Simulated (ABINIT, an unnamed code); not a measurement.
# How the form of the self-energy moves the gap of NaCl (Fm-3m), part 2 of 2

How much does the gap of NaCl (Fm-3m) depend on the approximation to the self-energy?

ABINIT 10.8.3.22 (patched build); PBE and many-body steps on it, plane waves. Known limits of the many-body steps: not at the basis limit; coarse k mesh.

So far. Step 6 (G0W0, von der Linden-Horsch plasmon pole): Against G0W0 in ABINIT (4×4×4 mesh, 37 bands, screening to 114.3 eV, Godby-Needs plasmon pole), the gap moves by +0.143 eV. Step 7 (One-shot COHSEX): Against G0W0 in ABINIT (4×4×4 mesh, 37 bands, screening to 114.3 eV, Godby-Needs plasmon pole), the gap moves by +1.439 eV.

The database entry behind the starting cell differs from later determinations by our own check (an axis about 0.4 % short against later determinations), so it need not match the best structure at ambient conditions.

**8. One-shot Hartree-Fock**

This step: one-shot Hartree-Fock on PBE, plane waves, norm-conserving pseudopotentials.

Contents of run.abi:

```
acell 3*1.0 Angstrom
rprim 
  0.000000000000 2.810000000000 2.810000000000
  2.810000000000 0.000000000000 2.810000000000
  2.810000000000 2.810000000000 0.000000000000
ntypat 2
znucl 11 17
natom 2
typat 1 2
xred 
  0.000000000000 0.000000000000 0.000000000000
  0.500000000000 0.500000000000 0.500000000000
pp_dirpath "pseudos"
pseudos "Na.upf, Cl.upf"
ecut 38
ngkpt 4 4 4
nshiftk 1
shiftk 0 0 0
kptopt 1
chksymbreak 0
istwfk *1
occopt 1
irdwfk 1
optdriver 4
nband 12
gwcalctyp 5
ecutsigx 38
symsigma 1
nkptgw 1
kptgw 
  0.0000000000 0.0000000000 0.0000000000
bdgw 
  6 12
ixc_sigma 40
fftgw 31
indata_prefix "in"
outdata_prefix "out"
tmpdata_prefix "tmp"
```

Started as:

```console
$ abinit run.abi > log
```

Numbers of over 12 decimals in the logs are rounded to 6 here.

What it wrote:

```text
.Version 10.8.3.22 of ABINIT. v10.8.2 released Aug 2026.

 Symmetries : space group Fm -3 m (#225); Bravais cF (face-center cubic)
[... echo of the input left out ...]
== DATASET  1 ==================================================================
-   mpi_nproc: 1, omp_nthreads: -1 (-1 if OMP is not activated)

--- !DatasetInfo
iteration_state: {dtset: 1, }
dimensions: {natom: 2, nkpt: 8, mband: 12, nsppol: 1, nspinor: 1, nspden: 1, mpw: 3383, }
cutoff_energies: {ecut:  38.0, pawecutdg:  -1.0, }
[...]
10  10.523  -8.376  -3.599   0.000   1.000   0.000  -3.599   4.777  15.301
       11  10.523  -8.376  -3.599   0.000   1.000   0.000  -3.599   4.777  15.301
       12  10.523  -8.376  -3.599   0.000   1.000   0.000  -3.599   4.777  15.301

== END DATASET(S) ==============================================================
================================================================================

 -outvars: echo values of variables after computation  --------
           etotal      0.0000000000E+00
            nband          12
             nkpt           8
          spgroup         225
 [... the other variables as echoed above ...]

 Calculation completed.
```

Numbers from this step:

* quasiparticle gap on the points computed: 13.60 eV
* starting gap on the mesh: 5.150 eV
* k of the valence top: 0, 0, 0
* k of the conduction bottom: 0, 0, 0
* least direct quasiparticle gap on the computed points: 13.60 eV

Against G0W0 in ABINIT (4×4×4 mesh, 37 bands, screening to 114.3 eV, Godby-Needs plasmon pole), the gap moves by +5.681 eV.

**9. Screening, 4×4×4 mesh, 37 bands, screening to 114.3 eV**

This step: RPA screening on PBE, plane waves, norm-conserving pseudopotentials.

Edit run.abi of step 8 so:

```diff
@@ -23,14 +23,14 @@
 irdwfk 1
-optdriver 4
-nband 12
-gwcalctyp 5
-ecutsigx 38
-symsigma 1
-nkptgw 1
-kptgw 
-  0.0000000000 0.0000000000 0.0000000000
-bdgw 
-  6 12
-ixc_sigma 40
-fftgw 31
+optdriver 3
+nband 37
+ecuteps 4.2
+inclvkb 2
+awtr 1
+symchi 1
+gwcalctyp 2
+nfreqre 16
+freqremax 40 eV
+nfreqim 8
+spmeth 1
+nomegasf 120
 indata_prefix "in"
```

Started as:

```console
$ abinit run.abi > log
```

What it wrote:

```text
.Version 10.8.3.22 of ABINIT. v10.8.2 released Aug 2026.

 Symmetries : space group Fm -3 m (#225); Bravais cF (face-center cubic)
[... echo of the input left out ...]
== DATASET  1 ==================================================================
-   mpi_nproc: 1, omp_nthreads: -1 (-1 if OMP is not activated)

--- !DatasetInfo
iteration_state: {dtset: 1, }
dimensions: {natom: 2, nkpt: 8, mband: 37, nsppol: 1, nspinor: 1, nspden: 1, mpw: 3383, }
cutoff_energies: {ecut:  38.0, pawecutdg:  -1.0, }
electrons: {nelect:   1.60000000E+01, charge:   0.00000000E+00, occopt:   1.00000000E+00, tsmear:   1.00000000E-02, }

 SCREENING: Calculation of the susceptibility and dielectric matrices

 Based on a program developped by R.W. Godby, V. Olevano, G. Onida, and L. Reining.
 Incorporated in ABINIT by V. Olevano, G.-M. Rignanese, and M. Torrent.
.Using double precision arithmetic ; gwpc =  8

[... cell and pseudopotentials left out ...]
--------------------------------------------------------------------------------

 ==== K-mesh for the wavefunctions ====
 Number of points in the irreducible wedge :     8
[... list of points left out ...]
 Together with 48 symmetry operations and time-reversal symmetry
 yields    64 points in the full Brillouin Zone.

 ==== Q-mesh for the screening function ====
 Number of points in the irreducible wedge :     8
[... list of points left out ...]
 Together with 48 symmetry operations and time-reversal symmetry
 yields    64 points in the full Brillouin Zone.

 setmesh: FFT mesh size selected  =    27x   27x   27
          total number of points  =        19683

 vcoul_init : cutoff-mode = AUXILIARY_FUNCTION
 q-points for optical limit:   1
     1)      0.000010    0.000020    0.000030

- screening: taking advantage of time-reversal symmetry
- Maximum band index for partially occupied states nbvw = 8
- Remaining bands to be divided among processors   nbcw = 29
- Number of bands treated by each node ~29

 Number of electrons calculated from density =   16.0000; Expected =   16.0000
 average of density, n =  0.053429
 r_s =    1.6471
 omega_plasma =   22.2968 [eV]

 calculating chi0 at frequencies [eV] :
  1    0.000000E+00    0.000000E+00
  2    2.666667E+00    0.000000E+00
  3    5.333333E+00    0.000000E+00
[...]
23    0.000000E+00    5.678611E+01
 24    0.000000E+00    7.995545E+01

--------------------------------------------------------------------------------
  q-point number  1        q = ( 0.000000, 0.000000, 0.000000) [r.l.u.]
--------------------------------------------------------------------------------
[... chi0 elements left out ...]
  [... further frequencies ...]

 No. of calculated frequencies >  15, stop printing
 For q-point:  0.000010 0.000020 0.000030
  dielectric constant =   2.3629
  dielectric constant without local fields =   2.7780

  Average fulfillment of the sum rule on Im[epsilon] for q-point    1 :     35.73  [%]
[... wings left out ...]
  q-point number  2        q = ( 0.250000, 0.000000, 0.000000) [r.l.u.]
--------------------------------------------------------------------------------
[... chi0 elements left out ...]
  [... further frequencies ...]

 No. of calculated frequencies >  15, stop printing
  Average fulfillment of the sum rule on Im[epsilon] for q-point    2 :     49.23  [%]

 [... 6 further q-points ...]
```

Numbers from this step:

* ε∞ with local fields, on this mesh, along the program's q direction: 2.363
* the same without local fields: 2.778
* plasma frequency: 22.30 eV
* plane waves in the screening matrix: 113

**10. G0W0, contour deformation**

This step: G0W0 on PBE, plane waves, norm-conserving pseudopotentials.

Edit run.abi of step 9 so:

```diff
@@ -23,14 +23,14 @@
 irdwfk 1
-optdriver 3
+optdriver 4
 nband 37
+gwcalctyp 2
+ecutsigx 38
+symsigma 1
+nkptgw 1
+kptgw 
+  0.0000000000 0.0000000000 0.0000000000
+bdgw 
+  6 12
 ecuteps 4.2
-inclvkb 2
-awtr 1
-symchi 1
-gwcalctyp 2
-nfreqre 16
-freqremax 40 eV
-nfreqim 8
-spmeth 1
-nomegasf 120
+irdscr 1
 indata_prefix "in"
```

Started as:

```console
$ abinit run.abi > log
```

What it wrote:

```text
.Version 10.8.3.22 of ABINIT. v10.8.2 released Aug 2026.

 Symmetries : space group Fm -3 m (#225); Bravais cF (face-center cubic)
[... echo of the input left out ...]
== DATASET  1 ==================================================================
-   mpi_nproc: 1, omp_nthreads: -1 (-1 if OMP is not activated)

--- !DatasetInfo
iteration_state: {dtset: 1, }
dimensions: {natom: 2, nkpt: 8, mband: 37, nsppol: 1, nspinor: 1, nspden: 1, mpw: 3383, }
cutoff_energies: {ecut:  38.0, pawecutdg:  -1.0, }
[...]
7  -0.539 -14.493 -18.927   2.387   0.800  -0.250 -16.130  -1.636  -2.175
[...]
12  10.523  -8.376  -3.599  -2.824   0.846  -0.182  -6.724   1.653  12.176
       12   0.000   0.000   0.000  -0.004   0.000   0.000  -0.003  -0.003  -0.003

== END DATASET(S) ==============================================================
================================================================================

 -outvars: echo values of variables after computation  --------
           etotal      0.0000000000E+00
            nband          37
             nkpt           8
          spgroup         225
 [... the other variables as echoed above ...]

 Calculation completed.
```

This step gave:

- G0W0 gap on the points computed: 7.876 eV
- starting gap on the mesh: 5.150 eV
- k of the valence top: 0, 0, 0
- k of the conduction bottom: 0, 0, 0
- least direct G0W0 gap on the computed points: 7.876 eV

Against G0W0 in ABINIT (4×4×4 mesh, 37 bands, screening to 114.3 eV, Godby-Needs plasmon pole), the gap moves by −0.041 eV.

**11. Side by side**

```csv
run,mesh,bands,screening cutoff (eV),DFT gap (eV),gap on the mesh (eV),direct (eV),ε∞ used
"G0W0, Godby-Needs plasmon pole",4×4×4,37,114.3,5.150,7.917,7.917,2.36
"G0W0, Hybertsen-Louie plasmon pole",4×4×4,37,114.3,5.150,7.971,7.971,2.36
"G0W0, von der Linden-Horsch plasmon pole",4×4×4,37,114.3,5.150,8.060,8.060,2.36
one-shot COHSEX,4×4×4,37,114.3,5.150,9.356,9.356,2.36
one-shot Hartree-Fock,4×4×4,-,-,5.150,13.598,13.598,-
"G0W0, contour deformation",4×4×4,37,114.3,5.150,7.876,7.876,2.36
```

**12. Summary of results**

- G0W0, Godby-Needs plasmon pole: 7.917 eV
- G0W0, Hybertsen-Louie plasmon pole: 7.971 eV
- G0W0, von der Linden-Horsch plasmon pole: 8.060 eV
- one-shot COHSEX: 9.356 eV
- one-shot Hartree-Fock: 13.598 eV
- G0W0, contour deformation: 7.876 eV
- known limits: not at the basis limit; coarse k mesh

What this shows: G0W0, Hybertsen-Louie plasmon pole: +0.054 eV against G0W0, Godby-Needs plasmon pole. G0W0, von der Linden-Horsch plasmon pole: +0.143 eV against G0W0, Godby-Needs plasmon pole. One-shot COHSEX: +1.439 eV against G0W0, Godby-Needs plasmon pole. One-shot Hartree-Fock: +5.681 eV against G0W0, Godby-Needs plasmon pole. G0W0, contour deformation: −0.041 eV against G0W0, Godby-Needs plasmon pole. Bare exchange alone opens the gap to 13.60 eV; against G0W0, correlation takes back 5.68 eV. Static COHSEX lies above G0W0: it lacks the factor Z and overstates the Coulomb hole of the filled states. Bands and cutoff are finite, so the gap is not at the basis limit. The miss can reach some tenths of an eV and take either sign; the mesh is an error of its own. In the G0W0 runs levels were corrected at 1 k point alone, so a gap called «on the mesh» is the least over those, and an edge elsewhere would be missed. The 4×4×4 mesh is coarse for this cell, which bears on the long-range parts of exchange and screening.

[Paths, hosts, dates, memory and timing lines, banners, echoed tables and standing remarks are left out of the program output.]

[Logs are printed without paths, hosts, clocks, repeated set-up lines and the standing remarks that a program may print on its own settings, such as how far it seeks lower states.]

[Runs of the session that timed out or met a known fault of the program may be left out.]

[Hosts, paths, dates, database ids (printed as entryN), source tags and the programs' standing remarks are cut or masked in the printed files.]

[G0W0 gaps are taken among the corrected bands and points alone; a level outside them can change the order at an edge.]

[Where the unnamed code stands beside ABINIT at settings called matched, ABINIT's density can come from a denser mesh and the files from another edition; pairs whose starting gaps differed by over 0.03 eV were left out, so agreement reads better than it is.]
